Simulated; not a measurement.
# Rb_Mg in MgF2 (P4_2/mnm), charge +1, part 3 of 3

Aim: the structure, spin and electronic states of Rb_Mg in MgF2 (P4_2/mnm) with charge +1. The model is a cell of 72 host atoms with 1 Mg taken out and 1 Rb put in.

Plane-wave PAW DFT, PBEsol; relaxation and single points of a defect supercell at fixed charge in a uniform background.

So far. Step 2 (Relaxing the atoms, PBEsol): After 80 cycles the residual stands at 2.3, against 0.20 at cycle 41 and a least value of 0.040. The cap of 80 cycles in the input ended the loop.

## 4. Single point

Level of this step: plane-wave PAW DFT, PBEsol; single point of a charged defect supercell on the structure relaxed with PBEsol; PAW set soft_1.

The relaxed structure is kept and the sampling changed to a 2×2×2 shifted mesh. This run also reports how far each state near the gap is spread.

The sampling is now a 2×2×2 shifted mesh.

qp1.point/input.yaml

```yaml
crystal:
  checkpoint: "../qp1.relax_smeared.run"
  host: checkpoint
total_charge: 1
basis:
  ecutwfc: 420
  xc_grid: 2
hamiltonian:
  xc: pbesol
  pseudopotentials: { kind: paw, paw: { folder: soft_1 }, xc_functional: pbe }
kpoints:
  mp_grid: { grid: [2, 2, 2], shift: [0.5, 0.5, 0.5] }
scf:
  occupations: { method: fermi_dirac, width: 0.01 }
  max_iter: 80
output:
  forces: true
  eigenvalues: true
  charged_corrections:
    epsilon: [2.03, 2.03, 2.06]
    static_epsilon: [5.73, 5.73, 4.84]
    defect_position: [0.5, 0.5, 0.666667]
  eigenstates: { localisation: true }
  populations: true
  band_densities: [{ bands: [v1, v1] }, { bands: [c1, c1] }]
  write_density: true
  write_potential: true
  volumetric_format: npy
  elf: true
checkpoint:
  read: "../qp1.relax_smeared.run"
  write: "../qp1.point.run"
  compress: false
  write_wavefunctions: false
  write_every: 100000
```

Started as:

```
dft run input.yaml --threads 4 --pin off --max-ram 15073MiB --backend cpu --events-out ev --progress --plain --runs-dir out
```

Numbers of over 12 decimals in the logs are rounded to 6 here.

The program printed:

```text
[...]
crystal.checkpoint: the structure is that of <dir>, a `relax` run, at its step 10: its result, under pbesol at a charge of 1 e; 72 atoms read, 0 with a starting moment; crystal.structure_sha256 for this input is
[...]
Crystal: 72 atoms, lattice volume = 791.292 Å³
Basis set: ecut = 420 eV, 15483 PW (Γ), exchange–correlation on 128×128×128 points (8 copies of the dense FFT grid, shifted against one another)
Bands: 359, of which v1, the nominal top of the filled ones, is band 287 counted from 1 (286 counted from 0)
Symmetry: 1 space group operations
[...]
k-points: 4 of 8 (time reversal used)
[...]
Stability of the state it starts from, as read at its close in the unpolarized treatment: not read negative (Ritz values of 1 − χ₀K, real part plus size of imaginary part, from 1.3 to 1.6, by its mixing steps under no symmetry)
[...]
SCF iter  23: F=-85729.969120 eV  HF=-85729.969120 eV  |F-HF|=7.01e-8  |Δ(HF+E_count)|=   6.33e-9  Δρ=3.19e-6  dr2=8.30e-8  ethr=1.74e-11  ⟨swp⟩=7.0  Hψ=7627  notcnv=0
SCF 1 converged in 23 iterations: F = -85729.969120 eV  dr2 = 8.30e-8
[...]
SCF converged after 23 iterations
Free energy (F): -85729.969120 eV
[...]
Internal energy: -85729.944182 eV  (E = F + TS)
E sigma→0 (E₀):  -85729.956651 eV
Entropy (-TS):   -0.024938 eV (-0.346 meV/atom)
Fermi energy:    2.256777 eV
[...]
--- Forces (eV/Å), atoms counted from 1 ---
  atom   1  Mg     0.01020561    -0.00206838     0.00729680
  atom   2  Mg    -0.01123830     0.01165716     0.01187643
  [... 12 atoms left out ...]
  atom  15  F     -0.00436003     0.00500996     0.00067701
  [... 12 atoms left out ...]
  atom  28  F      0.01214633     0.00875822     0.01301777
  [... 5 atoms left out ...]
  atom  34  F     -0.01370436    -0.01078063    -0.00859364
  [... 13 atoms left out ...]
  atom  48  F     -0.00571916     0.01202270     0.02107844
  [... 2 atoms left out ...]
  atom  51  F     -0.00417388    -0.00163065    -0.00214910
  [... 2 atoms left out ...]
  atom  54  F      0.00082312     0.02017054    -0.03535928
  [... 1 atom left out ...]
  atom  56  Mg     0.00307580     0.01243641    -0.00624409
  [... 5 atoms left out ...]
  atom  62  Mg    -0.01456577     0.00330664    -0.00723925
  [... 5 atoms left out ...]
  atom  68  Rb    -0.00569752    -0.03534885     0.01371681
  [... 2 atoms left out ...]
  atom  71  F     -0.00238024     0.01131657    -0.00830379
  [... 1 atom left out ...]
  max |Σ_I F_I| component: 7.79e-5 eV/Å
[...]
F Makov-Payne    = n/a  (the rows are of the electrons' constant alone; dft place-levels tells what screens the charge)
[...]
--- Band table (eV) ---
[...]
[... further k-points left out ...]
--- Löwdin populations: 72 sites ---
  site symbol       q [e]
     0     Mg      8.3416
     1     Mg      8.3410
  [... 12 atoms left out ...]
    14      F      7.6805
  [... 12 atoms left out ...]
    27      F      7.6939
  [... 5 atoms left out ...]
    33      F      7.6928
  [... 13 atoms left out ...]
    47      F      7.6415
  [... 2 atoms left out ...]
    50      F      7.7632
  [... 2 atoms left out ...]
    53      F      7.6478
  [... 1 atom left out ...]
    55     Mg      8.3392
  [... 5 atoms left out ...]
    61     Mg      8.3395
  [... 5 atoms left out ...]
    67     Rb      8.0523
  [... 2 atoms left out ...]
    70      F      7.6765
  [... 1 atom left out ...]
  spilling = 0.004121 (of n_electrons = 574.000000)
--- Band densities, each state counted as filled ---
  window                                       electrons  max residual (eV)  cut levels
  bands: [v1, v1]                               2.000000             3.5e-9           0
  bands: [c1, c1]                               2.000000             2.1e-8           0
```

Run time: 2.5 min. Hardware: 4 threads of Arm Neoverse V1, shared host; peak memory 4.9 GiB.

Under PBEsol at a 2×2×2 shifted mesh the largest force component on this structure is 0.04 eV/Å.

States next to the filling edge at the first k-point, on the run's own zero (eigenstates.tsv). The participation number counts the atoms that a state is spread over, of 72; bands count from 0.

```
spin  band  energy (eV)  occupation  participation  largest share on  share
both   282        2.056        2.00           14.0               F34   0.21
both   283        2.064        2.00           14.4               F28   0.20
both   284        2.115        2.00           11.8               F34   0.19
both   285        2.213        1.98            8.3               F71   0.24
both   286        2.249        1.37           18.3               F54   0.14
both   287        2.258        0.93           25.7               F48   0.09
both   288        9.992        0.00           69.5               F51   0.02
both   289       11.152        0.00           53.3               F51   0.04
both   290       11.216        0.00           53.3               F65   0.04
both   291       11.365        0.00           55.7               F57   0.04
both   292       12.165        0.00           58.1               F65   0.03
```

Löwdin populations of the atoms near the centre, and their excess over far atoms of the same element, which can also hold differences between inequivalent host sites (the log counts sites from 0):

```
atom  distance from the centre (Å)  electrons  excess
Rb68                          0.41      8.052       -
 F34                          2.25      7.693  -0.062
 F15                          2.25      7.681  -0.074
 F28                          2.26      7.694  -0.060
 F71                          2.31      7.677  -0.078
 F54                          2.58      7.648  -0.106
 F48                          2.59      7.641  -0.113
Mg56                          3.14      8.339  -0.002
```

ELF in the ab plane at fractional z = 0.667, through the centre, with atoms of Mg and F and Rb within 0.45 Å of it. It is the smooth field of the valence electrons, not physical close to the nuclei.

Ten even steps from '_' (0.01) to '@' (0.86), each cell a mean:
```
::--..________..----....------__________..--==::..--
::..________::**%%%%##::....__________..++%%%%##--..
____________==%%%%%%@@##::____________::%%@@%%%%%%::
____________++%%%%**%%%%--____________::%%%%**%%%%==
____________::##%%%%@@##::____::====::..++%%%%@@##--
____--==++::__--**##**--____::##%%%%##--..++##**==..
__--##%%%%##--__..::..______++@@%%##%%**..__....____
..**%%%%##@@##::____________==@@%%##%%##::__________
__++@@%%##@@##::____________..++%%%%%%**..__________
__::##@@@@%%++..______..==**==::::====::____________
--::..++**++::______..++@@@@@@%%==..____________..--
..--____..__________::%%@@**++%%@@++____________::::
::--________..----....%%%%--..##@@**..__::==--....--
::________..++%%%%**..++@@##**@@@@==__::##%%%%**::..
__________::%%@@%%@@==::##@@@@@@**..__++@@%%%%@@**..
__________--%%%%**%%##..::****==..__..++@@####@@##::
__________::##%%%%@@##::______________--##%%%%%%**..
____::----..::**####==________--++++--..--**##++::__
__--##%%%%**....::..________==%%@@%%##--__......____
..++%%%%%%@@**..__________..**@@%%##%%##::__________
__**@@##**@@##::____________++@@%%##@@##::__________
__::##@@@@%%**..____________..**@@@@%%++..__________
--::::**##**::________..----::..==++==..__________::
..--..__....__________::::..--__________________..--
```
Columns run along a (9.3 Å), rows up along b (9.3 Å). Atoms in or near the plane, at fractional coordinates: Mg at (0.01, 0.00), F at (0.31, 0.35), F at (0.15, 0.14), Mg at (0.00, 0.50), F at (0.35, 0.85), F at (0.15, 0.65), Mg at (0.50, 0.00), F at (0.84, 0.35), F at (0.65, 0.16), Rb at (0.53, 0.47), F at (0.86, 0.85), F at (0.65, 0.69).

Valence density in the ab plane at fractional z = 0.667, through the centre, with atoms of Mg and F and Rb within 0.45 Å of it. It is the smooth field of the valence electrons, not physical close to the nuclei.

Ten steps, logarithmic in the rise over the least value, from '_' (0 e/Å³) to '@' (22 e/Å³), each cell a mean:
```
@@##::____________....--##%%**..____________....--##
==::__________..------..::--..__________..--==--::--
____________..--**##++::..______________--**##**--..
____________..==##%%**--..____________..--##%%##==..
____________..--++**++::________........::++**++::__
______..........::::::________::==++--....::::::..__
____::==++--..______________..==##%%**--..__________
__..==##%%++::______________..==##%%**--____________
__..==##%%**::______________..::++++==..____________
....--++++--..__________....::::::::..____________..
##==..::::..__________..--====--::..____________::**
@@##..________________::========--..____________==@@
%%**..______________..--========--..______......--##
--..________..----::..::========--..____::====::..--
__________..--**##++::..::------..____..==####++::__
__________..==##%%##--..........______::++%%%%**::__
__________..--**##++::________________..--****==..__
______........::--::..________....::......::::..____
____::--==::....____________..::++++--..____________
__..==####++::______________..==##%%**::____________
__::++##%%**::______________..==##%%**::____________
....--++**==..__________......::====--..____________
**==::::::..__________::**##==........__________..==
@@%%--________________==@@@@##..________________--%%
```
Columns run along a (9.3 Å), rows up along b (9.3 Å). Atoms in or near the plane, at fractional coordinates: Mg at (0.01, 0.00), F at (0.31, 0.35), F at (0.15, 0.14), Mg at (0.00, 0.50), F at (0.35, 0.85), F at (0.15, 0.65), Mg at (0.50, 0.00), F at (0.84, 0.35), F at (0.65, 0.16), Rb at (0.53, 0.47), F at (0.86, 0.85), F at (0.65, 0.69).

Electrostatic potential energy in the ab plane at fractional z = 0.667, through the centre, with atoms of Mg and F and Rb within 0.45 Å of it. With pseudopotentials it is smooth inside the atoms' cores, unlike the true potential.

Ten even steps from '_' (-67 eV) to '@' (11 eV), each cell a mean:
```
__..**@@@@@@@@@@@@@@%%**..__--##@@@@@@@@@@@@@@@@**..
++**%%@@@@@@@@@@%%%%%%%%****##%%@@@@@@@@@@@@%%%%%%**
%%@@@@@@@@@@@@%%++==++%%@@@@@@@@@@@@@@@@@@++==++%%@@
@@@@@@@@@@@@@@##==--==%%@@@@@@@@@@@@@@@@%%==--==##@@
@@@@@@@@@@@@@@%%**++##@@@@@@@@@@@@@@@@@@@@**++**@@@@
@@@@@@@@@@@@@@@@@@@@@@@@@@@@@@@@##**%%@@@@@@@@@@@@@@
@@@@@@##**%%@@@@@@@@@@@@@@@@@@%%==--++%%@@@@@@@@@@@@
@@@@##==--++@@@@@@@@@@@@@@@@@@##==--++%%@@@@@@@@@@@@
@@@@##==--++@@@@@@@@@@@@@@@@@@@@##**%%@@@@@@@@@@@@@@
##%%%%****%%@@@@@@@@@@@@@@%%%%@@@@@@@@@@@@@@@@@@%%%%
::++%%@@@@@@@@@@@@@@@@@@##++==**%%@@@@@@@@@@@@%%##--
__::##@@@@@@@@@@@@@@@@%%--____::##@@@@@@@@@@@@%%==__
__--##@@@@@@@@@@@@@@@@##::______**@@@@@@@@@@@@%%**..
**##%%@@@@@@@@@@%%@@@@%%==____::##@@@@@@@@%%%%%%%%**
@@@@@@@@@@@@%%++==**@@@@%%****##%%@@@@@@##====**@@@@
@@@@@@@@@@@@##==--==%%@@@@@@@@@@@@@@@@@@**----++@@@@
@@@@@@@@@@@@%%++==**@@@@@@@@@@@@@@@@@@@@%%++++##@@@@
@@@@@@@@@@@@@@@@%%@@@@@@@@@@@@@@@@@@@@@@@@@@@@@@@@@@
@@@@@@%%##@@@@@@@@@@@@@@@@@@@@@@****%%@@@@@@@@@@@@@@
@@@@##====**@@@@@@@@@@@@@@@@@@##==--++@@@@@@@@@@@@@@
@@@@**----++@@@@@@@@@@@@@@@@@@##==--++@@@@@@@@@@@@@@
%%%%%%++++##@@@@@@@@@@%%%%##%%%%####%%@@@@@@@@@@@@%%
--++%%@@@@@@@@@@@@@@@@##--::++%%@@@@@@@@@@@@@@@@%%++
__..**@@@@@@@@@@@@@@%%==____..##@@@@@@@@@@@@@@%%**__
```
Columns run along a (9.3 Å; values clipped at the 3rd and 97th percentile), rows up along b (9.3 Å). Atoms in or near the plane, at fractional coordinates: Mg at (0.01, 0.00), F at (0.31, 0.35), F at (0.15, 0.14), Mg at (0.00, 0.50), F at (0.35, 0.85), F at (0.15, 0.65), Mg at (0.50, 0.00), F at (0.84, 0.35), F at (0.65, 0.16), Rb at (0.53, 0.47), F at (0.86, 0.85), F at (0.65, 0.69).

From the caveats of place-levels on the PBEsol run of this state at a 2×2×2 shifted mesh, each cut to its opening words:

- charge +1: it parts from the run at its places by a charge that spreads by about 3.8 Å along one vector (1.6 Å or more is wide), by its potential at epsilon [2.03, 2.03, [...]
- charge +1: its displacements don't fall off away from the defect: farther atoms stand 0.035 Å off the host's places

## 5. Results

| Property | Result |
| --- | --- |
| charge | +1 |
| total moment | none, the run has no spin polarisation |
| energy over the lowest state of this charge, uncorrected | 0.11 eV |
| energy gained in the first finished relaxation of this state as set up | 5.16 eV, from the randomly displaced start |
| largest displacement from the ideal sites | 0.63 Å |
| neighbours of Rb68 | F 2.35, F 2.36, F 2.37, F 2.37, F 2.52, F 2.53 Å |
| move of Rb68 off its site | 0.41 Å |
| states at the filling edge | filled in part |

In words: At charge +1 the cell relaxes by 5.16 eV from its start (a figure that depends in part on that start) in its first finished relaxation; after the last one (PBEsol) atoms stand up to 0.63 Å from the ideal sites. place-levels (PBEsol) holds charge +1 at 2 μB (lowest) and 0 μB (0.09 eV over the lowest), and puts (+1/0) at 0.00 eV (with band filling) above the valence top, with a gap of 6.89 eV. Another run of this charge, with another spin or start, lies 0.11 eV lower under PBEsol at a 2×2×2 shifted mesh, a margin that sampling or further relaxation can turn. The energy fell by 5.157 eV from the randomly displaced start; against the sites as typed, F48 ends farthest off, by 0.63 Å, once the mean shift is taken out. Under PBEsol at a 2×2×2 shifted mesh, some levels at the filling edge are filled in part, under a smearing of 0.01 eV. Fixed occupations did not converge here, and a width of 0.01 eV did. What this leaves open: PBEsol makes the gap too small and tends to spread out bound carriers.

[Logs are printed without paths, hosts, clocks, repeated set-up lines and the standing remarks that a program may print on its own settings, such as how far it seeks lower states.]

[Hosts, paths, dates, database ids (printed as entryN), source tags and the programs' standing remarks are cut or masked in the printed files.]

[A defect's name tells the site on which it was built; relaxed atoms can leave that site.]

[For some hosts the program warned that the k-mesh of the response run may be too coarse for force constants and the static dielectric constant; such warnings are not shown here.]
